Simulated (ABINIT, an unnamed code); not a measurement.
# ZnCl2 (P4_2/nmc): G0W0 with ABINIT, start to end, part 3 of 3

How does a plane-wave GW calculation on ZnCl2 (P4_2/nmc) run from the first input to the gap?

ABINIT 10.8.3; LDA and many-body steps on it, plane waves. Known limits of the many-body steps: not at the basis limit; d shell near the gap, gap tends to lie low; coarse k mesh.

So far. Step 3 (Bands along the symmetry lines): The gap is 3.511 eV, as in the run before at this level. Step 4 (Empty states on the mesh, 4×4×1 mesh, 516 bands): On this mesh the gap is 3.511 eV.

The database entry behind the starting cell has ideal inner coordinates that were not refined, so it need not match the best structure at ambient conditions.

## 5. Screening, 4×4×1 mesh, 211 bands, screening to 141.5 eV

The RPA dielectric matrix is built and inverted for each q.

This step: RPA screening on LDA, plane waves, norm-conserving pseudopotentials.

File run.abi:

```
acell 3*1.0 Angstrom
rprim 
  3.700000000000 0.000000000000 0.000000000000
  0.000000000000 3.700000000000 0.000000000000
  0.000000000000 0.000000000000 10.670000000000
ntypat 2
znucl 30 17
natom 6
typat 1 1 2 2 2 2
xred 
  0.000000000000 0.000000000000 0.000000000000
  0.500000000000 0.500000000000 0.500000000000
  0.000000000000 0.500000000000 0.125000000000
  0.000000000000 0.500000000000 0.625000000000
  0.500000000000 0.000000000000 0.375000000000
  0.500000000000 0.000000000000 0.875000000000
pp_dirpath "pseudos"
pseudos "Zn.upf, Cl.upf"
ecut 30
ngkpt 4 4 1
nshiftk 1
shiftk 0 0 0
kptopt 1
chksymbreak 0
istwfk *1
occopt 1
irdwfk 1
optdriver 3
nband 211
ecuteps 5.2
inclvkb 2
awtr 1
symchi 1
indata_prefix "in"
outdata_prefix "out"
tmpdata_prefix "tmp"
```

Command:

```sh
$ OMP_NUM_THREADS=1 mpirun -n 4 abinit run.abi > log
```

Numbers of over 12 decimals in the logs are rounded to 6 here.

Log:

```text
.Version 10.8.3 of ABINIT. v10.8.2 released Aug 2026.

 Symmetries : space group P4_2/n m c (#137); Bravais tP (primitive tetrag.)
[... echo of the input left out ...]
== DATASET  1 ==================================================================
-   mpi_nproc: 4, omp_nthreads: 1 (-1 if OMP is not activated)

--- !DatasetInfo
iteration_state: {dtset: 1, }
dimensions: {natom: 6, nkpt: 6, mband: 211, nsppol: 1, nspinor: 1, nspden: 1, mpw: 7785, }
cutoff_energies: {ecut:  30.0, pawecutdg:  -1.0, }
electrons: {nelect:   6.80000000E+01, charge:   0.00000000E+00, occopt:   1.00000000E+00, tsmear:   1.00000000E-02, }

 SCREENING: Calculation of the susceptibility and dielectric matrices

 Based on a program developped by R.W. Godby, V. Olevano, G. Onida, and L. Reining.
 Incorporated in ABINIT by V. Olevano, G.-M. Rignanese, and M. Torrent.
.Using double precision arithmetic ; gwpc =  8

[... cell and pseudopotentials left out ...]
--------------------------------------------------------------------------------

 ==== K-mesh for the wavefunctions ====
 Number of points in the irreducible wedge :     6
[... list of points left out ...]
 Together with 16 symmetry operations and time-reversal symmetry
 yields    16 points in the full Brillouin Zone.

 ==== Q-mesh for the screening function ====
 Number of points in the irreducible wedge :     6
[... list of points left out ...]
 Together with 16 symmetry operations and time-reversal symmetry
 yields    16 points in the full Brillouin Zone.

 setmesh: FFT mesh size selected  =    32x   32x   80
          total number of points  =        81920

 vcoul_init : cutoff-mode = AUXILIARY_FUNCTION
 q-points for optical limit:   1
     1)      0.000010    0.000020    0.000030

- screening: taking advantage of time-reversal symmetry
- Maximum band index for partially occupied states nbvw = 34
- Remaining bands to be divided among processors   nbcw = 177
- Number of bands treated by each node ~44

 Number of electrons calculated from density =   68.0000; Expected =   68.0000
 average of density, n =  0.068983
 r_s =    1.5126
 omega_plasma =   25.3354 [eV]

 calculating chi0 at frequencies [eV] :
  1    0.000000E+00    0.000000E+00
  2    0.000000E+00    2.533540E+01

--------------------------------------------------------------------------------
  q-point number  1        q = ( 0.000000, 0.000000, 0.000000) [r.l.u.]
--------------------------------------------------------------------------------
[... chi0 elements left out ...]
 For q-point:  0.000010 0.000020 0.000030
  dielectric constant =   3.2905
  dielectric constant without local fields =   3.8222

  Average fulfillment of the sum rule on Im[epsilon] for q-point    1 :     48.13  [%]
[... wings left out ...]
  q-point number  2        q = ( 0.250000, 0.000000, 0.000000) [r.l.u.]
--------------------------------------------------------------------------------
[... chi0 elements left out ...]
  Average fulfillment of the sum rule on Im[epsilon] for q-point    2 :     49.78  [%]

 [... 4 further q-points ...]
```

Hardware: 4 MPI ranks of Intel Xeon Platinum 8259CL at 2.50GHz (Skylake/Cascade Lake), shared host.

This step gave:

```
ε∞ with local fields, on this mesh, along the program's q direction : 3.291
the same without local fields                                       : 3.822
plasma frequency                                                    : 25.34 eV
plane waves in the screening matrix                                 : 545
```

Local fields lower ε∞ by 14 %. On a Γ-centred mesh this coarse the value itself is usually too large, while a short band sum pulls it down.

## 6. Self-energy, 4×4×1 mesh, 211 bands, screening to 141.5 eV

The self-energy is evaluated for the states that the input lists, and the levels follow from it, in one-shot runs by the linearised quasiparticle equation.

This step: G0W0 on LDA, plane waves, norm-conserving pseudopotentials.

Edit run.abi of step 5 so:

```diff
@@ -27,8 +27,15 @@
 irdwfk 1
-optdriver 3
+optdriver 4
 nband 211
+gwcalctyp 0
+ecutsigx 30
+symsigma 1
+nkptgw 1
+kptgw 
+  0.0000000000 0.0000000000 0.0000000000
+bdgw 
+  33 36
 ecuteps 5.2
-inclvkb 2
-awtr 1
-symchi 1
+irdscr 1
+ppmodel 1
 indata_prefix "in"
```

Log:

```text
.Version 10.8.3 of ABINIT. v10.8.2 released Aug 2026.

 Symmetries : space group P4_2/n m c (#137); Bravais tP (primitive tetrag.)
[... echo of the input left out ...]
== DATASET  1 ==================================================================
-   mpi_nproc: 4, omp_nthreads: 1 (-1 if OMP is not activated)

--- !DatasetInfo
iteration_state: {dtset: 1, }
dimensions: {natom: 6, nkpt: 6, mband: 211, nsppol: 1, nspinor: 1, nspden: 1, mpw: 7785, }
cutoff_energies: {ecut:  30.0, pawecutdg:  -1.0, }
electrons: {nelect:   6.80000000E+01, charge:   0.00000000E+00, occopt:   1.00000000E+00, tsmear:   1.00000000E-02, }

 SIGMA: Calculation of the GW corrections

 Based on a program developped by R.W. Godby, V. Olevano, G. Onida, and L. Reining.
 Incorporated in ABINIT by V. Olevano, G.-M. Rignanese, and M. Torrent.
.Using double precision arithmetic ; gwpc =  8

[... cell and pseudopotentials left out ...]
--------------------------------------------------------------------------------

 ==== K-mesh for the wavefunctions ====
 Number of points in the irreducible wedge :     6
[... list of points left out ...]
 Together with 16 symmetry operations and time-reversal symmetry
 yields    16 points in the full Brillouin Zone.

 ==== Q-mesh for screening function ====
 Number of points in the irreducible wedge :     6
[... list of points left out ...]
 Together with 16 symmetry operations and time-reversal symmetry
 yields    16 points in the full Brillouin Zone.

 vcoul_init : cutoff-mode = AUXILIARY_FUNCTION
 q-points for optical limit:   1
     1)      0.000010    0.000020    0.000030
 setmesh: FFT mesh size selected  =    36x   36x  100
          total number of points  =       129600

 Number of electrons calculated from density =   68.0000; Expected =   68.0000
 average of density, n =  0.068983
 r_s =    1.5126
 omega_plasma =   25.3354 [eV]

 === KS Band Gaps ===
  >>>> For spin  1
   Minimum direct gap =   3.5111 [eV], located at k-point      :   0.0000  0.0000  0.0000
   Fundamental gap    =   3.5111 [eV], Top of valence bands at :   0.0000  0.0000  0.0000
                                       Bottom of conduction at :   0.0000  0.0000  0.0000
 SIGMA fundamental parameters:
 PLASMON POLE MODEL  1
 number of plane-waves for SigmaX                 7785
 number of plane-waves for SigmaC and W            545
 number of plane-waves for wavefunctions          7785
 number of bands                                   211
 number of independent spin polarizations            1
 number of spinorial components                      1
 number of k-points in IBZ                           6
 number of q-points in IBZ                           6
 number of symmetry operations                      16
 number of k-points in BZ                           16
 number of q-points in BZ                           16
 number of frequencies for dSigma/dE                 9
 frequency step for dSigma/dE [eV]                0.25
 number of omega for Sigma on real axis              0
 max omega for Sigma on real axis  [eV]           0.00
 zcut for avoiding poles [eV]                     0.10

 EPSILON^-1 parameters (SCR file):
 dimension of the eps^-1 matrix on file            545
 dimension of the eps^-1 matrix used               545
 number of plane-waves for wavefunctions          7785
 number of bands                                   211
 number of q-points in IBZ                           6
 number of frequencies                               2
 number of real frequencies                          1
 number of imag frequencies                          1

 matrix elements of self-energy operator (all in [eV])

 Perturbative Calculation

--- !SelfEnergy_ee
iteration_state: {dtset: 1, }
kpoint     : [   0.000,    0.000,    0.000, ]
spin       : 1
KS_gap     :    3.511
QP_gap     :    6.204
Delta_QP_KS:    2.693
data: !SigmaeeData |
     Band     E0 <VxcDFT>   SigX SigC(E0)      Z dSigC/dE  Sig(E)    E-E0       E
       33  -0.041 -16.194 -20.787   2.777   0.795  -0.258 -17.638  -1.444  -1.484
       34  -0.041 -16.194 -20.787   2.777   0.795  -0.258 -17.638  -1.444  -1.484
       35   3.471 -11.669  -6.931  -3.241   0.835  -0.198 -10.419   1.250   4.720
       36   4.779 -13.616  -8.602  -3.304   0.823  -0.215 -12.209   1.407   6.186

== END DATASET(S) ==============================================================
================================================================================

 -outvars: echo values of variables after computation  --------
           etotal      0.0000000000E+00
            nband         211
             nkpt           6
          spgroup         137
 [... the other variables as echoed above ...]

 Calculation completed.
```

Numbers from this step:

- G0W0 gap on the points computed: 6.204 eV
- starting gap on the mesh: 3.511 eV
- k of the valence top: 0, 0, 0
- k of the conduction bottom: 0, 0, 0
- Z at the valence top: 0.795
- Z at the conduction bottom: 0.835
- least direct G0W0 gap on the computed points: 6.204 eV

The gap on the mesh goes from 3.51 eV to 6.20 eV, a correction of +2.69 eV.

Limits: finite bands, cutoff and mesh; d shell near the gap, gap tends to lie low; coarse k mesh. v1 is the top filled band, c1 the lowest empty one. The levels before and after the correction (eV, zero at the valence-band top of each column):

|  | conduction bottom | valence top |
| --- | --- | --- |
| Kohn-Sham | 3.51 | 0.00 |
| G0W0 | 6.20 | 0.00 |

|  | level | energy (eV) |
| --- | --- | --- |
| Kohn-Sham | Γ v2-v1 | 0.000 |
| Kohn-Sham | Γ c1 | 3.511 |
| Kohn-Sham | Γ c2 | 4.820 |
| G0W0 | Γ v2-v1 | 0.000 |
| G0W0 | Γ c1 | 6.204 |
| G0W0 | Γ c2 | 7.670 |

## 8. Outcome

| Property | Result |
| --- | --- |
| LDA gap | 3.51 eV, direct |
| G0W0 gap on the mesh | 6.20 eV |
| GW settings | 4×4×1 mesh, 211 bands, screening to 141.5 eV, Godby-Needs plasmon pole |
| known limits | not at the basis limit; d shell near the gap, gap tends to lie low; coarse k mesh |

G0W0 moves the gap on the mesh from 3.51 eV to 6.20 eV (+2.69 eV), with Z of 0.80 and 0.83 at the edges. Local fields lower the RPA ε∞ on this mesh from 3.82 to 3.29; a Γ-centred mesh this coarse tends to raise both, most where the direct gap is narrow, while a short band sum lowers them. Only 1 of the mesh's irreducible points was corrected, so a valley elsewhere could overtake. The dearest step here is «empty states on the mesh». Bands and cutoff are finite, so the gap is not at the basis limit. The miss can reach some tenths of an eV and take either sign; the mesh is an error of its own. In the G0W0 run levels were corrected at 1 k point alone, so a gap called «on the mesh» is the least over those, and an edge elsewhere would be missed. The 4×4×1 mesh is coarse for this cell, which bears on the long-range parts of exchange and screening. A d shell, filled or nearly so, lies near the gap. One-shot GW converges very slowly in bands there, not always from below, and on a semilocal start the gap tends to come out low; starts rich in exact exchange can overshoot instead.

[Paths, hosts, dates, memory and timing lines, banners, echoed tables and standing remarks are left out of the program output.]

[Logs are printed without paths, hosts, clocks, repeated set-up lines and the standing remarks that a program may print on its own settings, such as how far it seeks lower states.]

[Runs of the session that timed out or met a known fault of the program may be left out.]

[Hosts, paths, dates, database ids (printed as entryN), source tags and the programs' standing remarks are cut or masked in the printed files.]

[G0W0 gaps are taken among the corrected bands and points alone; a level outside them can change the order at an edge.]

[Where the unnamed code stands beside ABINIT at settings called matched, ABINIT's density can come from a denser mesh and the files from another edition; pairs whose starting gaps differed by over 0.03 eV were left out, so agreement reads better than it is.]
